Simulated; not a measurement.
# AlN (P6_3mc): V_Al, q = +1

Wanted: the geometry of V_Al at charge +1 in AlN (P6_3mc), and the states that it brings. We take a cell of 72 host atoms with 1 Al taken out.

Main program and level: unnamed code; plane-wave PAW DFT, r2SCAN; relaxation and single points of a defect supercell at fixed charge in a uniform background.

### Step 1. The starting structure

The cell holds 71 atoms: 35 Al and 36 N. Its edges and angles: a = 9.320 Å, b = 9.320 Å, c = 9.956 Å, α = 90.0°, β = 90.0°, γ = 120.0°. It derives from AlN (space group P6_3mc). Nearest the centre at fractional (0.444, 0.556, 0.500): N11 at 1.89 Å, N42 at 1.89 Å, N34 at 1.89 Å, N39 at 1.90 Å, Al9 at 3.07 Å, Al40 at 3.07 Å, Al33 at 3.07 Å, Al13 at 3.07 Å. The cell carries charge +1.

Coordinates:

```xyz
71
Lattice="9.3196 0.0000 0.0000 -4.6598 8.0710 0.0000 0.0000 0.0000 9.9565" Properties=species:S:1:pos:R:3 pbc="T T T"
Al    1.5533    0.8968    2.4852
Al    0.0000    1.7936    4.9743
N     1.5533    0.8968    4.3848
N     0.0000    1.7936    1.8957
Al    1.5533    0.8968    7.4634
Al    0.0000    1.7936    9.9525
N     1.5533    0.8968    9.3631
N     0.0000    1.7936    6.8739
Al    0.0000    3.5871    2.4852
Al   -1.5533    4.4839    4.9743
N     0.0000    3.5871    4.3848
N    -1.5533    4.4839    1.8957
Al    0.0000    3.5871    7.4634
Al   -1.5533    4.4839    9.9525
N     0.0000    3.5871    9.3631
N    -1.5533    4.4839    6.8739
Al   -1.5533    6.2774    2.4852
Al   -3.1065    7.1742    4.9743
N    -1.5533    6.2774    4.3848
N    -3.1065    7.1742    1.8957
Al   -1.5533    6.2774    7.4634
Al   -3.1065    7.1742    9.9525
N    -1.5533    6.2774    9.3631
N    -3.1065    7.1742    6.8739
Al    4.6598    0.8968    2.4852
Al    3.1065    1.7936    4.9743
N     4.6598    0.8968    4.3848
N     3.1065    1.7936    1.8957
Al    4.6598    0.8968    7.4634
Al    3.1065    1.7936    9.9525
N     4.6598    0.8968    9.3631
N     3.1065    1.7936    6.8739
Al    3.1065    3.5871    2.4852
N     3.1065    3.5871    4.3848
N     1.5533    4.4839    1.8957
Al    3.1065    3.5871    7.4634
Al    1.5533    4.4839    9.9525
N     3.1065    3.5871    9.3631
N     1.5533    4.4839    6.8739
Al    1.5533    6.2774    2.4852
Al    0.0000    7.1742    4.9743
N     1.5533    6.2774    4.3848
N     0.0000    7.1742    1.8957
Al    1.5533    6.2774    7.4634
Al    0.0000    7.1742    9.9525
N     1.5533    6.2774    9.3631
N     0.0000    7.1742    6.8739
Al    7.7663    0.8968    2.4852
Al    6.2130    1.7936    4.9743
N     7.7663    0.8968    4.3848
N     6.2130    1.7936    1.8957
Al    7.7663    0.8968    7.4634
Al    6.2130    1.7936    9.9525
N     7.7663    0.8968    9.3631
N     6.2130    1.7936    6.8739
Al    6.2130    3.5871    2.4852
Al    4.6598    4.4839    4.9743
N     6.2130    3.5871    4.3848
N     4.6598    4.4839    1.8957
Al    6.2130    3.5871    7.4634
Al    4.6598    4.4839    9.9525
N     6.2130    3.5871    9.3631
N     4.6598    4.4839    6.8739
Al    4.6598    6.2774    2.4852
Al    3.1065    7.1742    4.9743
N     4.6598    6.2774    4.3848
N     3.1065    7.1742    1.8957
Al    4.6598    6.2774    7.4634
Al    3.1065    7.1742    9.9525
N     4.6598    6.2774    9.3631
N     3.1065    7.1742    6.8739
```

The host's dielectric constants go in as inputs: (4.49, 4.49, 4.72) for the electrons alone, (8.15, 8.15, 9.65) with the ions, computed on the host (DFPT, PBEsol, on the r2SCAN cell), and a cell off the functional's own equilibrium shifts the ionic part.

The cell's shortest repeat is 9.3 Å.

### Step 2. Relaxing the atoms, r2SCAN

Each atom starts 0.05 Å or so off its site in a random direction: a symmetric start keeps its symmetry, and would miss off-centre moves and Jahn–Teller distortions. Forces are taken at one point at (¼, ¼, ¼). The cell holds 1 electron fewer than the neutral one, with a uniform background that keeps it neutral on the whole.

qp1.relax/input.yaml reads:

```yaml
crystal:
  lattice:
    - [9.31956554, 9.0e-08, 0.0]
    - [-4.65978284, 8.07098046, 0.0]
    - [0.0, 0.0, 9.95647772]
  atoms:
    - { symbol: Al, position: [0.22222222, 0.11111111, 0.24960167] }
    - { symbol: Al, position: [0.11111111, 0.22222222, 0.49960167] }
    - { symbol: "N", position: [0.22222222, 0.11111111, 0.44039833] }
    - { symbol: "N", position: [0.11111111, 0.22222222, 0.19039833] }
    - { symbol: Al, position: [0.22222222, 0.11111111, 0.74960167] }
    - { symbol: Al, position: [0.11111111, 0.22222222, 0.99960167] }
    - { symbol: "N", position: [0.22222222, 0.11111111, 0.94039833] }
    - { symbol: "N", position: [0.11111111, 0.22222222, 0.69039833] }
    - { symbol: Al, position: [0.22222222, 0.44444444, 0.24960167] }
    - { symbol: Al, position: [0.11111111, 0.55555556, 0.49960167] }
    - { symbol: "N", position: [0.22222222, 0.44444444, 0.44039833] }
    - { symbol: "N", position: [0.11111111, 0.55555556, 0.19039833] }
    - { symbol: Al, position: [0.22222222, 0.44444444, 0.74960167] }
    - { symbol: Al, position: [0.11111111, 0.55555556, 0.99960167] }
    - { symbol: "N", position: [0.22222222, 0.44444444, 0.94039833] }
    - { symbol: "N", position: [0.11111111, 0.55555556, 0.69039833] }
    - { symbol: Al, position: [0.22222222, 0.77777778, 0.24960167] }
    - { symbol: Al, position: [0.11111111, 0.88888889, 0.49960167] }
    - { symbol: "N", position: [0.22222222, 0.77777778, 0.44039833] }
    - { symbol: "N", position: [0.11111111, 0.88888889, 0.19039833] }
    - { symbol: Al, position: [0.22222222, 0.77777778, 0.74960167] }
    - { symbol: Al, position: [0.11111111, 0.88888889, 0.99960167] }
    - { symbol: "N", position: [0.22222222, 0.77777778, 0.94039833] }
    - { symbol: "N", position: [0.11111111, 0.88888889, 0.69039833] }
    - { symbol: Al, position: [0.55555556, 0.11111111, 0.24960167] }
    - { symbol: Al, position: [0.44444444, 0.22222222, 0.49960167] }
    - { symbol: "N", position: [0.55555556, 0.11111111, 0.44039833] }
    - { symbol: "N", position: [0.44444444, 0.22222222, 0.19039833] }
    - { symbol: Al, position: [0.55555556, 0.11111111, 0.74960167] }
    - { symbol: Al, position: [0.44444444, 0.22222222, 0.99960167] }
    - { symbol: "N", position: [0.55555556, 0.11111111, 0.94039833] }
    - { symbol: "N", position: [0.44444444, 0.22222222, 0.69039833] }
    - { symbol: Al, position: [0.55555556, 0.44444444, 0.24960167] }
    - { symbol: "N", position: [0.55555556, 0.44444444, 0.44039833] }
    - { symbol: "N", position: [0.44444444, 0.55555556, 0.19039833] }
    - { symbol: Al, position: [0.55555556, 0.44444444, 0.74960167] }
    - { symbol: Al, position: [0.44444444, 0.55555556, 0.99960167] }
    - { symbol: "N", position: [0.55555556, 0.44444444, 0.94039833] }
    - { symbol: "N", position: [0.44444444, 0.55555556, 0.69039833] }
    - { symbol: Al, position: [0.55555556, 0.77777778, 0.24960167] }
    - { symbol: Al, position: [0.44444444, 0.88888889, 0.49960167] }
    - { symbol: "N", position: [0.55555556, 0.77777778, 0.44039833] }
    - { symbol: "N", position: [0.44444444, 0.88888889, 0.19039833] }
    - { symbol: Al, position: [0.55555556, 0.77777778, 0.74960167] }
    - { symbol: Al, position: [0.44444444, 0.88888889, 0.99960167] }
    - { symbol: "N", position: [0.55555556, 0.77777778, 0.94039833] }
    - { symbol: "N", position: [0.44444444, 0.88888889, 0.69039833] }
    - { symbol: Al, position: [0.88888889, 0.11111111, 0.24960167] }
    - { symbol: Al, position: [0.77777778, 0.22222222, 0.49960167] }
    - { symbol: "N", position: [0.88888889, 0.11111111, 0.44039833] }
    - { symbol: "N", position: [0.77777778, 0.22222222, 0.19039833] }
    - { symbol: Al, position: [0.88888889, 0.11111111, 0.74960167] }
    - { symbol: Al, position: [0.77777778, 0.22222222, 0.99960167] }
    - { symbol: "N", position: [0.88888889, 0.11111111, 0.94039833] }
    - { symbol: "N", position: [0.77777778, 0.22222222, 0.69039833] }
    - { symbol: Al, position: [0.88888889, 0.44444444, 0.24960167] }
    - { symbol: Al, position: [0.77777778, 0.55555556, 0.49960167] }
    - { symbol: "N", position: [0.88888889, 0.44444444, 0.44039833] }
    - { symbol: "N", position: [0.77777778, 0.55555556, 0.19039833] }
    - { symbol: Al, position: [0.88888889, 0.44444444, 0.74960167] }
    - { symbol: Al, position: [0.77777778, 0.55555556, 0.99960167] }
    - { symbol: "N", position: [0.88888889, 0.44444444, 0.94039833] }
    - { symbol: "N", position: [0.77777778, 0.55555556, 0.69039833] }
    - { symbol: Al, position: [0.88888889, 0.77777778, 0.24960167] }
    - { symbol: Al, position: [0.77777778, 0.88888889, 0.49960167] }
    - { symbol: "N", position: [0.88888889, 0.77777778, 0.44039833] }
    - { symbol: "N", position: [0.77777778, 0.88888889, 0.19039833] }
    - { symbol: Al, position: [0.88888889, 0.77777778, 0.74960167] }
    - { symbol: Al, position: [0.77777778, 0.88888889, 0.99960167] }
    - { symbol: "N", position: [0.88888889, 0.77777778, 0.94039833] }
    - { symbol: "N", position: [0.77777778, 0.88888889, 0.69039833] }
  host:
    repeats: [3, 3, 2]
    atoms:
      - { symbol: Al, position: [0.66666667, 0.33333333, 0.49920333] }
      - { symbol: Al, position: [0.33333333, 0.66666667, 0.99920333] }
      - { symbol: "N", position: [0.66666667, 0.33333333, 0.88079667] }
      - { symbol: "N", position: [0.33333333, 0.66666667, 0.38079667] }
total_charge: 1
basis:
  ecutwfc: 500
  xc_grid: 2
hamiltonian:
  xc: r2scan
  pseudopotentials: { kind: paw, paw: { folder: soft_1 } }
kpoints:
  mp_grid: { grid: [1, 1, 1], shift: [0.25, 0.25, 0.25] }
scf:
  occupations: { method: fixed }
  max_iter: 100
output:
  forces: true
  charged_corrections:
    epsilon: [4.49, 4.49, 4.72]
    static_epsilon: [8.15, 8.15, 9.65]
    defect_position: [0.444444, 0.555556, 0.499602]
relax:
  f_tol: 0.02
  max_steps: 80
  random_displacement: { amplitude: 0.05, seed: 5768 }
checkpoint:
  write: "../qp1.relax.run"
  compress: false
  write_wavefunctions: true
  write_every: 100000
```

Started as:

```bash
$ dft run input.yaml --threads 4 --pin off --max-ram 15073MiB --backend cpu --events-out ev --progress --plain --runs-dir out
```

Numbers of over 12 decimals in the logs are rounded to 6 here.

Output:

```text
[... repeated set-up lines and file paths are left out, and long positions are rounded to six places ...]
Engine: dft, aarch64-unknown-linux-gnu
Pseudopotentials: kind: paw
Pseudopotential: Al, paw, valence charge 3, recommended cutoff 500 eV (meta_gga), soft_1/Al.paw
Pseudopotential: N, paw, valence charge 5, recommended cutoff 500 eV (meta_gga), soft_1/N.paw
Functional definition: r2SCAN
  parameter k0 = 0.174
  parameter k1 = 0.065
  parameter a1 = 4.9479
  exchange = r2scan_x(k0 = k0, k1 = k1, a1 = a1)
  correlation = r2scan_c
Crystal: 71 atoms, lattice volume = 748.907 Å³
Basis set: ecut = 500 eV, 18913 PW (Γ), exchange–correlation on 144×144×150 points (8 copies of the dense FFT grid, shifted against one another)
Bands: 213, of which v1, the nominal top of the filled ones, is band 142 counted from 1 (141 counted from 0)
Symmetry: 1 space group operations
k-points: 1
Non-local potential: Al, projectors of the file, l = 0: 2, l = 1: 2, l = 2: 1
Non-local potential: N, projectors of the file, l = 0: 2, l = 1: 2, l = 2: 1
PAW form: soft (Blöchl's): semilocal exchange-correlation on the pseudo side does not see the compensation charge
PAW frozen core: Al, regenerated for the run's functional (the file was generated under x = pbe(κ = 0.804, μ = 0.219515), c = pbe(β = 0.066725))
PAW frozen core: N, regenerated for the run's functional (the file was generated under x = pbe(κ = 0.804, μ = 0.219515), c = pbe(β = 0.066725))
PAW one-centre angular grid: Al, 302 points (default); XC on 160 Gauss nodes
PAW one-centre angular grid: N, 302 points (default); XC on 160 Gauss nodes
Initial density: superposition of atomic densities (chi_scale 0.1, normalization cell, long waves kept (reshape's long-wave potential 0.16 eV rms))
Initial wavefunctions: pseudopotential atomic-orbital guess
Functional: x = r2scan, c = r2scan; τ floored in thin density (d = 2e-4 eV/Å³)
SCF iter   1: F=—  HF=-32917.734926 eV  |F-HF|=—  |Δ(HF+E_count)|=         —  Δρ=1.39e-1  dr2=1.77e2  dr2_τ=1.91e1  ethr=3.10e-3  ⟨swp⟩=4.0  Hψ=688  notcnv=0  defer=69
preconditioner: auto → Resta (q_TF=auto, 2.321 Å⁻¹)  ε∞=3.3  [insulator: Δε(μ)=0.241 eV  Ē_g=15.059 eV  n_scr=144 (ndim 8)  ℏωp=22.9 eV  f_vac=0.000  ε∞_Penn≈3.3]
SCF iter   2: F=—  HF=-32877.505188 eV  |F-HF|=—  |Δ(HF+E_count)|=    4.02e1  Δρ=6.44e-2  dr2=3.52e1  dr2_τ=5.73e0  ethr=3.10e-3  ⟨swp⟩=3.0  Hψ=370  notcnv=0  defer=69
SCF iter   3: F=—  HF=-32883.828766 eV  |F-HF|=—  |Δ(HF+E_count)|=    6.32e0  Δρ=5.51e-2  dr2=3.04e1  dr2_τ=3.12e0  ethr=3.10e-3  ⟨swp⟩=3.0  Hψ=376  notcnv=0  defer=69
SCF iter   4: F=—  HF=-32879.301564 eV  |F-HF|=—  |Δ(HF+E_count)|=    4.53e0  Δρ=2.73e-2  dr2=5.95e0  dr2_τ=1.90e-1  ethr=3.10e-3  ⟨swp⟩=3.0  Hψ=331  notcnv=0  defer=69
SCF iter   5: F=—  HF=-32883.656993 eV  |F-HF|=—  |Δ(HF+E_count)|=    4.36e0  Δρ=5.26e-2  dr2=3.57e1  dr2_τ=1.80e0  ethr=2.10e-3  ⟨swp⟩=3.0  Hψ=367  notcnv=0  defer=69  recentre
SCF iter   6: F=—  HF=-32880.609991 eV  |F-HF|=—  |Δ(HF+E_count)|=    3.05e0  Δρ=3.70e-2  dr2=1.85e1  dr2_τ=6.56e-1  ethr=2.10e-3  ⟨swp⟩=2.0  Hψ=281  notcnv=0  defer=69
SCF iter   7: F=—  HF=-32879.554091 eV  |F-HF|=—  |Δ(HF+E_count)|=    1.06e0  Δρ=2.73e-2  dr2=9.81e0  dr2_τ=8.24e-2  ethr=2.10e-3  ⟨swp⟩=1.0  Hψ=221  notcnv=0  defer=69
SCF iter   8: F=—  HF=-32879.150926 eV  |F-HF|=—  |Δ(HF+E_count)|=   4.03e-1  Δρ=1.09e-2  dr2=1.48e0  dr2_τ=5.51e-2  ethr=2.10e-3  ⟨swp⟩=2.0  Hψ=152  notcnv=0  defer=63
SCF iter   9: F=—  HF=-32879.128458 eV  |F-HF|=—  |Δ(HF+E_count)|=   2.25e-2  Δρ=8.09e-3  dr2=8.49e-1  dr2_τ=3.28e-2  ethr=5.23e-4  ⟨swp⟩=2.0  Hψ=152  notcnv=0  defer=69
SCF iter  10: F=—  HF=-32879.103010 eV  |F-HF|=—  |Δ(HF+E_count)|=   2.54e-2  Δρ=5.07e-3  dr2=3.25e-1  dr2_τ=1.32e-2  ethr=2.99e-4  ⟨swp⟩=2.0  Hψ=151  notcnv=0  defer=66
SCF iter  11: F=—  HF=-32879.088179 eV  |F-HF|=—  |Δ(HF+E_count)|=   1.48e-2  Δρ=2.78e-3  dr2=9.13e-2  dr2_τ=2.48e-3  ethr=1.14e-4  ⟨swp⟩=2.0  Hψ=151  notcnv=0  defer=66
SCF iter  12: F=—  HF=-32879.084349 eV  |F-HF|=—  |Δ(HF+E_count)|=   3.83e-3  Δρ=2.01e-3  dr2=4.82e-2  dr2_τ=1.89e-3  ethr=3.22e-5  ⟨swp⟩=2.0  Hψ=153  notcnv=0  defer=69
SCF iter  13: F=—  HF=-32879.082894 eV  |F-HF|=—  |Δ(HF+E_count)|=   1.45e-3  Δρ=1.19e-3  dr2=1.96e-2  dr2_τ=4.62e-4  ethr=1.70e-5  ⟨swp⟩=2.0  Hψ=152  notcnv=0  defer=69
SCF iter  14: F=—  HF=-32879.081953 eV  |F-HF|=—  |Δ(HF+E_count)|=   9.41e-4  Δρ=6.76e-4  dr2=6.58e-3  dr2_τ=1.10e-4  ethr=6.88e-6  ⟨swp⟩=1.0  Hψ=150  notcnv=0  defer=68
SCF iter  15: F=—  HF=-32879.080945 eV  |F-HF|=—  |Δ(HF+E_count)|=   1.01e-3  Δρ=1.35e-4  dr2=2.24e-4  dr2_τ=5.63e-6  ethr=2.32e-6  ⟨swp⟩=1.0  Hψ=213  notcnv=0  defer=63
SCF iter  16: F=—  HF=-32879.080932 eV  |F-HF|=—  |Δ(HF+E_count)|=   1.26e-5  Δρ=4.55e-5  dr2=2.50e-5  dr2_τ=1.51e-6  ethr=7.88e-8  ⟨swp⟩=1.0  Hψ=150  notcnv=0  defer=63
SCF iter  17: F=—  HF=-32879.080933 eV  |F-HF|=—  |Δ(HF+E_count)|=   9.06e-7  Δρ=5.50e-5  dr2=3.83e-5  dr2_τ=1.81e-6  ethr=3.52e-9  ⟨swp⟩=4.0  Hψ=506  notcnv=0
SCF iter  18: F=—  HF=-32879.080933 eV  |F-HF|=—  |Δ(HF+E_count)|=   4.84e-7  Δρ=4.50e-5  dr2=2.56e-5  dr2_τ=1.37e-6  ethr=8.80e-9  ⟨swp⟩=2.0  Hψ=151  notcnv=0  defer=63
[...]
relax step   3: F+E_penalty+E_count = -32882.15694073 eV  Δ(F+E_penalty+E_count) = -8.027e-1 eV  max|allowed force component| = 2.207e-1 eV/Å  Δτ_max = 0.0966 Å  (10 SCF iters, dr2 threshold 9.72e-5 eV, accepted)
relax step   4: F+E_penalty+E_count = -32882.16847681 eV  Δ(F+E_penalty+E_count) = -1.154e-2 eV  max|allowed force component| = 2.033e-1 eV/Å  Δτ_max = 0.0936 Å  (10 SCF iters, dr2 threshold 3.04e-6 eV, accepted)
relax step   5: F+E_penalty+E_count = -32882.18248209 eV  Δ(F+E_penalty+E_count) = -1.401e-2 eV  max|allowed force component| = 8.084e-2 eV/Å  Δτ_max = 0.0453 Å  (9 SCF iters, dr2 threshold 2.58e-6 eV, accepted)
relax step   6: F+E_penalty+E_count = -32882.18509633 eV  Δ(F+E_penalty+E_count) = -2.614e-3 eV  max|allowed force component| = 8.567e-3 eV/Å  Δτ_max = 0.0088 Å  (9 SCF iters, dr2 threshold 1.03e-6 eV, accepted)
[...]
relax step   7: F+E_penalty+E_count = -32882.18509656 eV  Δ(F+E_penalty+E_count) = -2.290e-7 eV  max|allowed force component| = 8.560e-3 eV/Å  Δτ_max = 0.0000 Å  (5 SCF iters, accepted)
NSCF: frozen V_eff on 1 k-points
the band table was solved once a step of the walk had ended and its energy, with any forces and stress, was formed, with the checks that follow a solve (1176 applications of the Hamiltonian). They found nothing against the state; [...]
iter 1 solved again at ethr=5.18e-12 eV; its pass at ethr=3.10e-3 eV (dr2=1.47e-8 eV) is discarded
SCF iter   1: F=—  HF=-32882.185097 eV  |F-HF|=—  |Δ(HF+E_count)|=         —  Δρ=1.21e-6  dr2=1.51e-8  dr2_τ=1.03e-9  ethr=5.18e-12  ⟨swp⟩=1.0  Hψ=591  notcnv=0
SCF iter   2: F=—  HF=-32882.185097 eV  |F-HF|=—  |Δ(HF+E_count)|=   6.26e-9  Δρ=3.32e-6  dr2=1.47e-7  dr2_τ=7.29e-9  ethr=5.18e-12  ⟨swp⟩=3.0  Hψ=421  notcnv=0  recentre
SCF iter   3: F=-32882.185097 eV  HF=-32882.185097 eV  |F-HF|=1.80e-9  |Δ(HF+E_count)|=   6.66e-9  Δρ=5.96e-7  dr2=3.53e-9  dr2_τ=1.67e-10  ethr=5.18e-12  ⟨swp⟩=1.0  Hψ=474  notcnv=0
SCF 8 converged in 3 iterations: F = -32882.185097 eV  dr2 = 3.53e-9
NSCF: frozen V_eff on 1 k-points
the band table was solved once a step of the walk had ended and its energy, with any forces and stress, was formed, with the checks that follow a solve (788 applications of the Hamiltonian). They found nothing against the state; [...]
SCF converged after 3 iterations
Free energy (F): -32882.185097 eV
Harris-Foulkes:  -32882.185097 eV  (|F-HF|=1.80e-9)
Internal energy: -32882.185097 eV  (E = F + TS)
E sigma→0 (E₀):  -32882.185097 eV
Fermi energy:    6.489859 eV
--- Per-component energies (eV) ---
  E_band       = 314.461940
  E_kinetic    = 5625.028860
  E_local      = -7796.892403  (includes V_loc(G=0)·N_el)
  E_nonlocal   = 1565.390190
  E_hartree    = 2882.116194
  E_xc         = -3413.749243
  E_vxc        = -4188.600072  (∫ρ·V_xc dr)
  E_paw        = -21302.239081  (= ΣΔE_a)
  E_vpaw       = -879.683806  (= ΣTr[D̂ρ^β])
  E_aug_tail   = 0.000326  (compensation charges beyond the density's cutoff)
  E_vtau       = 224.986614  (kinetic-family band-sum trace: ∫τ·v_τ [+ j·A + Jᵃ·Aᵃ] dr)
  E_ewald      = -10438.671823
  E_core_change = -3.168116  (= ΣΔE_core)
  E_smearing   = -0.000000  (= −TS)
  E_closure    = 0.000000  (closes the sum)
  E_deformation_potential = 16.908889  (in the stress; not in F)
  Σ components = -32882.185097   (vs F -32882.185097, Δ=0.00e0)
--- Forces (eV/Å), atoms counted from 1 ---
  atom   1  Al     0.00340061    -0.00716721    -0.00607661
  atom   2  Al    -0.00719755     0.00430811     0.00109482
  [... 6 atoms left out ...]
  atom   9  Al    -0.00224999     0.00477788     0.00131988
  [... 1 atom left out ...]
  atom  11  N     -0.00398159     0.00128523     0.00102526
  [... 1 atom left out ...]
  atom  13  Al    -0.00117790    -0.00126685     0.00060698
  [... 19 atoms left out ...]
  atom  33  Al    -0.00442290    -0.00237825    -0.00367168
  atom  34  N      0.00643756    -0.00400122     0.00266518
  [... 1 atom left out ...]
  atom  36  Al     0.00061246     0.00622058     0.00303471
  [... 2 atoms left out ...]
  atom  39  N     -0.00113363     0.00056893    -0.00290925
  atom  40  Al    -0.00081974     0.00140731    -0.00049641
  [... 1 atom left out ...]
  atom  42  N      0.00360556    -0.00065447     0.00279806
  [... 1 atom left out ...]
  atom  44  Al    -0.00212335     0.00324375     0.00183992
  [... 27 atoms left out ...]
  max |Σ_I F_I| component: 1.61e-2 eV/Å
--- Charged-cell corrections in eV (Makov–Payne, q = +1.000 e, ε = [8.150, 8.150, 9.650]) ---
  F (periodic)     = -32882.185097  (uncorrected; the corrections below are reported, never added to it)
  E_corr1          = +0.262777  (monopole, q²α_M/2ε̄L, of the cell on which ε is isotropic)
  F Makov-Payne    = -32881.922319  (F + E_corr1; no measured alignment; for a localised charge, not one spread in a band: unchecked)
  no potential alignment in this run, which stands beside a crystal: run the host's input off dft write-host-input, and read the two finished runs by dft place-levels (neither reads a slab, a wire or a sheet, whose cell leaves a vacuum)
--- Band table (eV) ---
  k-point 0: bands = ["-9.0439", "-8.7615", "-8.7014", "-8.5759", [... 205 left out ...] "17.5429", "17.5949", "17.6336", "17.7420"]
--- Relaxed structure (7 steps of the walk, 7 accepted, 0 SCFs on fresh bases) ---
  F+E_penalty+E_count = -32882.18509656 eV   max|allowed force component| = 8.560e-3 eV/Å
  atoms:
    - { symbol: Al, position: [0.222441, 0.111343, 0.248586] }
    - { symbol: Al, position: [0.110602, 0.218417, 0.502683] }
    [... 6 atoms left out ...]
    - { symbol: Al, position: [0.221307, 0.443499, 0.247979] }
    [... 1 atom left out ...]
    - { symbol: N, position: [0.190415, 0.428781, 0.435116] }
    [... 1 atom left out ...]
    - { symbol: Al, position: [0.217893, 0.442797, 0.748267] }
    [... 19 atoms left out ...]
    - { symbol: Al, position: [0.556561, 0.443759, 0.246546] }
    - { symbol: N, position: [0.572801, 0.427917, 0.434063] }
    [... 1 atom left out ...]
    - { symbol: Al, position: [0.557338, 0.443000, 0.748469] }
    [... 2 atoms left out ...]
    - { symbol: N, position: [0.444366, 0.556694, 0.710522] }
    - { symbol: Al, position: [0.556270, 0.778234, 0.248400] }
    [... 1 atom left out ...]
    - { symbol: N, position: [0.571331, 0.809018, 0.435812] }
    [... 1 atom left out ...]
    - { symbol: Al, position: [0.557983, 0.782801, 0.748220] }
    [... 27 atoms left out ...]
```

Run time: 95 s. Hardware: 4 threads of Arm Neoverse V2, shared host; peak memory 1.6 GiB; 6 min of CPU time.

[end of part 1 of 2]

[Logs are printed without paths, hosts, clocks, repeated set-up lines and the standing remarks that a program may print on its own settings, such as how far it seeks lower states.]

[Hosts, paths, dates, database ids (printed as entryN), source tags and the programs' standing remarks are cut or masked in the printed files.]

[A defect's name tells the site on which it was built; relaxed atoms can leave that site.]

[For some hosts the program warned that the k-mesh of the response run may be too coarse for force constants and the static dielectric constant; such warnings are not shown here.]
